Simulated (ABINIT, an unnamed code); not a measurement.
# Excitons of LiHF2 (C2/m): kernels and approximations, part 3 of 3

Aim: the absorption spectrum of LiHF2 (C2/m) with electron-hole interaction, and what each part of the kernel does.

ABINIT 10.8.3.22 (patched build) and the unnamed code; PBEsol and many-body steps on it, plane waves. Known limits of the many-body steps: not at the basis limit; coarse k mesh; bindings not settled in the k mesh.

So far. Step 9 (Dielectric constant by perturbation theory): The field response gives a mean ε∞ of 1.97, which the model screening below takes as its input. Step 11 (Empty states on the mesh, 6×6×4 mesh, 25 bands): On this mesh the gap is 8.548 eV.

### 12. Denser, shifted k mesh (6×6×4)

This step: Bethe-Salpeter equation on PBEsol with a scissors shift, plane waves, norm-conserving pseudopotentials.

run.abi

```
acell 3*1.0 Angstrom
rprim 
  2.547496000000 -1.534899000000 0.000000000000
  2.547496000000 1.534899000000 0.000000000000
  -2.526944000000 -0.000000000000 4.201520000000
ntypat 3
znucl 3 1 9
natom 4
typat 1 2 3 3
xred 
  0.000000000000 0.000000000000 0.000000000000
  0.000000000000 0.000000000000 0.500000000000
  0.209803000000 0.209803000000 0.750702000000
  0.790197000000 0.790197000000 0.249298000000
pp_dirpath "pseudos"
pseudos "Li.upf, H.upf, F.upf"
ecut 36
ngkpt 6 6 4
nshiftk 1
shiftk 0.11 0.21 0.31
kptopt 3
chksymbreak 0
istwfk *1
occopt 1
irdwfk 1
optdriver 99
bs_calctype 1
mbpt_sciss 4.347 eV
bs_loband 4
nband 11
bs_exchange_term 1
bs_coulomb_term 21
bs_coupling 0
bs_algorithm 2
bs_freq_mesh 0 19 0.1 eV
zcut 0.15 eV
ecuteps 3
ecutwfn 18
inclvkb 2
mdf_epsinf 1.96
irdden 1
bs_haydock_niter 300
bs_haydock_tol -0.02 0
indata_prefix "in"
outdata_prefix "out"
tmpdata_prefix "tmp"
```

The run is started by

```bash
> abinit run.abi > log
```

Numbers of over 12 decimals in the logs are rounded to 6 here.

Output:

```text
.Version 10.8.3.22 of ABINIT. v10.8.2 released Aug 2026.

 Symmetries : space group C2/m (# 12); Bravais mC (1-face-center monocl.)
[... echo of the input left out ...]
== DATASET  1 ==================================================================
-   mpi_nproc: 1, omp_nthreads: -1 (-1 if OMP is not activated)

--- !DatasetInfo
iteration_state: {dtset: 1, }
dimensions: {natom: 4, nkpt: 144, mband: 11, nsppol: 1, nspinor: 1, nspden: 1, mpw: 825, }
cutoff_energies: {ecut:  18.0, pawecutdg:  -1.0, }
[...]
0.1000   1.4489   0.0001   1.3314   0.0000   1.4358   0.0001
   0.2000   1.4490   0.0002   1.3315   0.0001   1.4358   0.0002
[...]
0.8000   1.4508   0.0008   1.3322   0.0003   1.4376   0.0007
   0.9000   1.4514   0.0008   1.3324   0.0003   1.4381   0.0008

== END DATASET(S) ==============================================================
================================================================================

 -outvars: echo values of variables after computation  --------
           etotal      0.0000000000E+00
            nband          11
             nkpt         144
          spgroup          12
 [... the other variables as echoed above ...]

 Calculation completed.
```

This step gave:

```
direct gap of the transition levels : 13.04 eV
transitions in the window           : 1728
Coulomb term of one mesh cell       : 1.242 eV
```

### 13. Empty states on the mesh, 6×6×4 mesh, 25 bands

This step: DFT, PBEsol, plane waves, norm-conserving pseudopotentials.

Changes to run.abi since step 12:

```diff
@@ -22,23 +22,10 @@
 chksymbreak 0
+iscf -2
+irdden 1
 istwfk *1
-occopt 1
-irdwfk 1
-optdriver 99
-bs_calctype 1
-mbpt_sciss 4.347 eV
-bs_loband 4
-nband 11
-bs_exchange_term 1
-bs_coulomb_term 21
-bs_coupling 0
-bs_algorithm 2
-bs_freq_mesh 0 19 0.1 eV
-zcut 0.15 eV
-ecuteps 3
-ecutwfn 18
-inclvkb 2
-mdf_epsinf 1.96
-irdden 1
-bs_haydock_niter 300
-bs_haydock_tol -0.02 0
+nband 25
+nbdbuf 4
+tolwfr 1e-09
+nstep 60
+prtvol 0
 indata_prefix "in"
```

The run is started by

```bash
> abinit run.abi > log
```

Output:

```text
.Version 10.8.3.22 of ABINIT. v10.8.2 released Aug 2026.

 Symmetries : space group C2/m (# 12); Bravais mC (1-face-center monocl.)
[... echo of the input left out ...]
== DATASET  1 ==================================================================
-   mpi_nproc: 1, omp_nthreads: -1 (-1 if OMP is not activated)

--- !DatasetInfo
iteration_state: {dtset: 1, }
dimensions: {natom: 4, nkpt: 144, mband: 25, nsppol: 1, nspinor: 1, nspden: 1, mpw: 2310, }
cutoff_energies: {ecut:  36.0, pawecutdg:  -1.0, }
[...]
-0.10044    0.21899    0.37151    0.55168    0.60296    0.61178    0.63495    0.74989
   0.83161    0.86186    0.90192    0.91583    0.95592    0.99968    1.04063    1.12741
   1.15076
 prteigrs : prtvol=0 or 1, do not print more k-points.

== END DATASET(S) ==============================================================
================================================================================

 -outvars: echo values of variables after computation  --------
            nband          25
             nkpt         144
          spgroup          12
 [... the other variables as echoed above ...]

 Calculation completed.
```

Numbers from this step:

| Property | Result |
| --- | --- |
| gap | 8.548 eV |
| k of the valence top | -0.1483, -0.1317, -0.4225 |
| k of the conduction bottom | 0.0183, 0.035, 0.0775 |
| least direct gap | 8.692 eV |
| k points computed | 144 |
| lowest point of the top converged band, above the valence top | 28.01 eV |

On this mesh the gap is 8.548 eV.

### 14. Denser, shifted k mesh (6×6×4)

This step: Bethe-Salpeter equation on PBEsol with a scissors shift, plane waves, norm-conserving pseudopotentials.

Changes to run.abi since step 13:

```diff
@@ -22,10 +22,23 @@
 chksymbreak 0
-iscf -2
+istwfk *1
+occopt 1
+irdwfk 1
+optdriver 99
+bs_calctype 1
+mbpt_sciss 4.347 eV
+bs_loband 4
+nband 11
+bs_exchange_term 1
+bs_coulomb_term 21
+bs_coupling 0
+bs_algorithm 2
+bs_freq_mesh 0 19 0.1 eV
+zcut 0.15 eV
+ecuteps 3
+ecutwfn 18
+inclvkb 2
+mdf_epsinf 1.96
 irdden 1
-istwfk *1
-nband 25
-nbdbuf 4
-tolwfr 1e-09
-nstep 60
-prtvol 0
+bs_haydock_niter 300
+bs_haydock_tol -0.02 0
 indata_prefix "in"
```

The run is started by

```bash
> abinit run.abi > log
```

Output:

```text
.Version 10.8.3.22 of ABINIT. v10.8.2 released Aug 2026.

 Symmetries : space group C2/m (# 12); Bravais mC (1-face-center monocl.)
[... echo of the input left out ...]
== DATASET  1 ==================================================================
-   mpi_nproc: 1, omp_nthreads: -1 (-1 if OMP is not activated)

--- !DatasetInfo
iteration_state: {dtset: 1, }
dimensions: {natom: 4, nkpt: 144, mband: 11, nsppol: 1, nspinor: 1, nspden: 1, mpw: 825, }
cutoff_energies: {ecut:  18.0, pawecutdg:  -1.0, }
[...]
0.1000   1.4489   0.0001   1.3314   0.0000   1.4358   0.0001
   0.2000   1.4490   0.0002   1.3315   0.0001   1.4358   0.0002
[...]
0.8000   1.4508   0.0008   1.3322   0.0003   1.4376   0.0007
   0.9000   1.4514   0.0008   1.3324   0.0003   1.4381   0.0008

== END DATASET(S) ==============================================================
================================================================================

 -outvars: echo values of variables after computation  --------
           etotal      0.0000000000E+00
            nband          11
             nkpt         144
          spgroup          12
 [... the other variables as echoed above ...]

 Calculation completed.
```

Numbers from this step:

```yaml
direct_gap_of_the_transition_levels: 13.04 eV
transitions_in_the_window: 1728
coulomb_term_of_one_mesh_cell: 1.242 eV
```

### 15. Two recursion steps

Changes to run.abi since step 14:

```diff
@@ -17,6 +17,6 @@
 ecut 36
-ngkpt 6 6 4
+ngkpt 4 4 2
 nshiftk 1
-shiftk 0.11 0.21 0.31
-kptopt 3
+shiftk 0 0 0
+kptopt 1
 chksymbreak 0
@@ -28,17 +28,15 @@
 mbpt_sciss 4.347 eV
-bs_loband 4
+bs_loband 5
 nband 11
 bs_exchange_term 1
-bs_coulomb_term 21
+bs_coulomb_term 11
 bs_coupling 0
 bs_algorithm 2
-bs_freq_mesh 0 19 0.1 eV
+bs_freq_mesh 0 16 0.1 eV
 zcut 0.15 eV
-ecuteps 3
+ecuteps 3.6
 ecutwfn 18
 inclvkb 2
-mdf_epsinf 1.96
-irdden 1
-bs_haydock_niter 300
-bs_haydock_tol -0.02 0
+irdscr 1
+bs_haydock_niter 2
 indata_prefix "in"
```

The run is started by

```bash
> abinit run.abi > log
```

Output:

```text
.Version 10.8.3.22 of ABINIT. v10.8.2 released Aug 2026.

 Symmetries : space group C2/m (# 12); Bravais mC (1-face-center monocl.)
[... echo of the input left out ...]
== DATASET  1 ==================================================================
-   mpi_nproc: 1, omp_nthreads: -1 (-1 if OMP is not activated)

--- !DatasetInfo
iteration_state: {dtset: 1, }
dimensions: {natom: 4, nkpt: 14, mband: 11, nsppol: 1, nspinor: 1, nspden: 1, mpw: 828, }
cutoff_energies: {ecut:  18.0, pawecutdg:  -1.0, }
electrons: {nelect:   1.80000000E+01, charge:   0.00000000E+00, occopt:   1.00000000E+00, tsmear:   1.00000000E-02, }

 Exciton: Calculation of dielectric properties by solving the Bethe-Salpeter equation
 in frequency domain and reciprocal space on a transitions basis set.
 Based on a program developed by L. Reining, V. Olevano, F. Sottile,
 S. Albrecht, and G. Onida. Incorporated in ABINIT by M. Giantomassi.

.Using double precision arithmetic ; gwpc =  8

[... cell and pseudopotentials left out ...]
--------------------------------------------------------------------------------

 ==== K-mesh for the wavefunctions ====
 Number of points in the irreducible wedge :    14
[... list of points left out ...]
 Together with  4 symmetry operations and time-reversal symmetry
 yields    32 points in the full Brillouin Zone.

 ==== Q-mesh for the screening function ====
 Number of points in the irreducible wedge :    14
[... list of points left out ...]
 Together with  4 symmetry operations and time-reversal symmetry
 yields    32 points in the full Brillouin Zone.

 vcoul_init : cutoff-mode = AUXILIARY_FUNCTION
 q-points for optical limit:   1
     1)      0.000010    0.000020    0.000030
 setmesh: FFT mesh size selected  =    15x   15x   24
[...]
q = (  0.755274  0.000000  0.000000) [r.l.u.]
 q = (  0.000000  0.755274  0.000000) [r.l.u.]
 q = (  0.000000  0.000000  1.263646) [r.l.u.]
 q = (  0.766183  0.766183 -0.760002) [r.l.u.]
 q = ( -0.461635  0.461635 -0.000000) [r.l.u.]
 q = (  0.000000  0.000000  1.263646) [r.l.u.]
 Number of electrons calculated from density =   17.9613; Expected =   18.0000
 average of density, n =  0.081005
 r_s =    1.4337
 omega_plasma =   27.4544 [eV]

. Writing resonant excitonic Hamiltonian on file out_BSR; file size=   0.00 [Gb].
 Writing KS-RPA macroscopic dielectric function without local fields to file: out_RPA_NLF_MDF
 Writing GW-RPA macroscopic dielectric function without local fields to file: out_GW_NLF_MDF
 WARNING: Haydock algorithm did not converge within   2.00E-02 after 2 iterations.
 WARNING: Haydock algorithm did not converge within   2.00E-02 after 2 iterations.
 WARNING: Haydock algorithm did not converge within   2.00E-02 after 2 iterations.
 WARNING: Haydock algorithm did not converge within   2.00E-02 after 2 iterations.
 WARNING: Haydock algorithm did not converge within   2.00E-02 after 2 iterations.
 WARNING: Haydock algorithm did not converge within   2.00E-02 after 2 iterations.
 Writing EXC Macroscopic dielectric function to file: out_EXC_MDF

 Macroscopic dielectric function:
 omega [eV] <KS_RPA_nlf>  <GW_RPA_nlf>  <BSE>
   0.0000   1.4388   0.0000   1.3229   0.0000   1.0073   0.0000
   0.1000   1.4388   0.0001   1.3229   0.0000   1.0051  -0.0069
   0.2000   1.4389   0.0002   1.3229   0.0001   0.9983  -0.0141
[...]
0.8000   1.4408   0.0008   1.3236   0.0003   0.8338  -0.0824
   0.9000   1.4414   0.0009   1.3238   0.0003   0.7748  -0.1046

== END DATASET(S) ==============================================================
================================================================================

 -outvars: echo values of variables after computation  --------
           etotal      0.0000000000E+00
            nband          11
             nkpt          14
          spgroup          12
 [... the other variables as echoed above ...]

 Calculation completed.
```

The run ended normally, though the input holds a fault or crude settings.

The fault put into this input: two recursion steps.

### 16. The runs together

| run | mesh | transitions | broadening (eV) | direct gap (eV) | lowest state (eV) | binding (eV) | mesh cell's term (eV) | tallest peak (eV) | height |
| --- | --- | --- | --- | --- | --- | --- | --- | --- | --- |
| excitons | 4×4×2 | 384 | 0.15 | 12.878 | 10.710 | 2.168 | 1.969 | 10.80 | 4.04 |
| triplet (no exchange term) | 4×4×2 | 320 | 0.15 | 12.878 | 10.623 | 2.255 | 1.969 | - | - |
| beyond Tamm-Dancoff | 4×4×2 | 320 | 0.15 | 12.878 | 10.710 | 2.168 | 1.969 | 10.80 | 3.87 |
| RPA with local fields (no direct term) | 4×4×2 | 384 | 0.15 | 12.878 | - | - | - | 16.30 | 1.99 |
| model screening | 4×4×2 | 384 | 0.15 | 12.878 | - | - | 2.051 | 10.80 | 3.93 |
| denser, shifted k mesh (6×6×4) | 6×6×4 | 1728 | 0.15 | 13.039 | - | - | 1.242 | 11.00 | 7.01 |
| denser, shifted k mesh (6×6×4) | 6×6×4 | 1728 | 0.15 | 13.039 | - | - | 1.242 | 11.00 | 7.01 |

### 17. Results

```yaml
excitons: lowest state 10.710 eV (not settled in the k mesh)
triplet_no_exchange_term: lowest state 10.623 eV (not settled in the k mesh)
beyond_tamm_dancoff: lowest state 10.710 eV (not settled in the k mesh)
rpa_with_local_fields_no_direct_term: tallest peak 16.3 eV
model_screening: tallest peak 10.8 eV
denser_shifted_k_mesh_6x6x4: tallest peak 11.0 eV
denser_shifted_k_mesh_6x6x4: tallest peak 11.0 eV
```

What this shows: On the 4×4×2 mesh the lowest exciton lies at 10.710 eV, 2.168 eV below the direct gap; one cell of the mesh carries a screened Coulomb term of 1.97 eV by a cubic estimate, rough for this lattice, so this binding is not shown settled. The rigid shift leaves the direct gap +0.12 eV from the G0W0 value, so all exciton energies with it are off by about as much; bindings are little touched. Triplet (no exchange term), against «excitons (4×4×2)»: the lowest state moves by −0.087 eV (keys changed: bs_loband, bs_exchange_term and bs_freq_mesh). Triplets are dark. Beyond Tamm-Dancoff, against «excitons (4×4×2)»: the lowest state stays within 0.01 eV (keys changed: bs_loband, bs_coupling and bs_freq_mesh). RPA with local fields (no direct term), against «excitons (4×4×2)»: the tallest peak goes from 10.80 eV to 16.30 eV (keys changed: bs_coulomb_term, bs_algorithm, bs_haydock_niter and bs_haydock_tol). Model screening, against «excitons (4×4×2)»: the tallest peak stays (keys changed: bs_coulomb_term, bs_algorithm, irdscr, mdf_epsinf, irdden, bs_haydock_niter and bs_haydock_tol). Denser, shifted k mesh (6×6×4), against «model screening (4×4×2)»: the tallest peak goes from 10.80 eV to 11.00 eV (keys changed: ngkpt, shiftk, kptopt and ecuteps). Denser, shifted k mesh (6×6×4), against «denser, shifted k mesh (6×6×4)»: the tallest peak stays. For «beyond Tamm-Dancoff» the program prints the energy to 0.01 eV alone, so further digits and smaller shifts mean nothing. A rigid shift treats all transitions alike. In the G0W0 table the openings from the upper filled bands to the empty bands at the same k run from +4.22 to +5.00 eV (median +4.66), where the shift is +4.35 eV, so peaks stand off by such differences. Lines within a few meV of each other can be one level split by numerical noise, or distinct levels. Screening is static and electronic alone, and only transitions inside the band window count. The 4×4×2 mesh is coarse for this cell, which bears on the long-range parts of exchange and screening.

[Paths, hosts, dates, memory and timing lines, banners, echoed tables and standing remarks are left out of the program output.]

[Logs are printed without paths, hosts, clocks, repeated set-up lines and the standing remarks that a program may print on its own settings, such as how far it seeks lower states.]

[Runs of the session that timed out or met a known fault of the program may be left out.]

[Hosts, paths, dates, database ids (printed as entryN), source tags and the programs' standing remarks are cut or masked in the printed files.]

[G0W0 gaps are taken among the corrected bands and points alone; a level outside them can change the order at an edge.]

[Where the unnamed code stands beside ABINIT at settings called matched, ABINIT's density can come from a denser mesh and the files from another edition; pairs whose starting gaps differed by over 0.03 eV were left out, so agreement reads better than it is.]
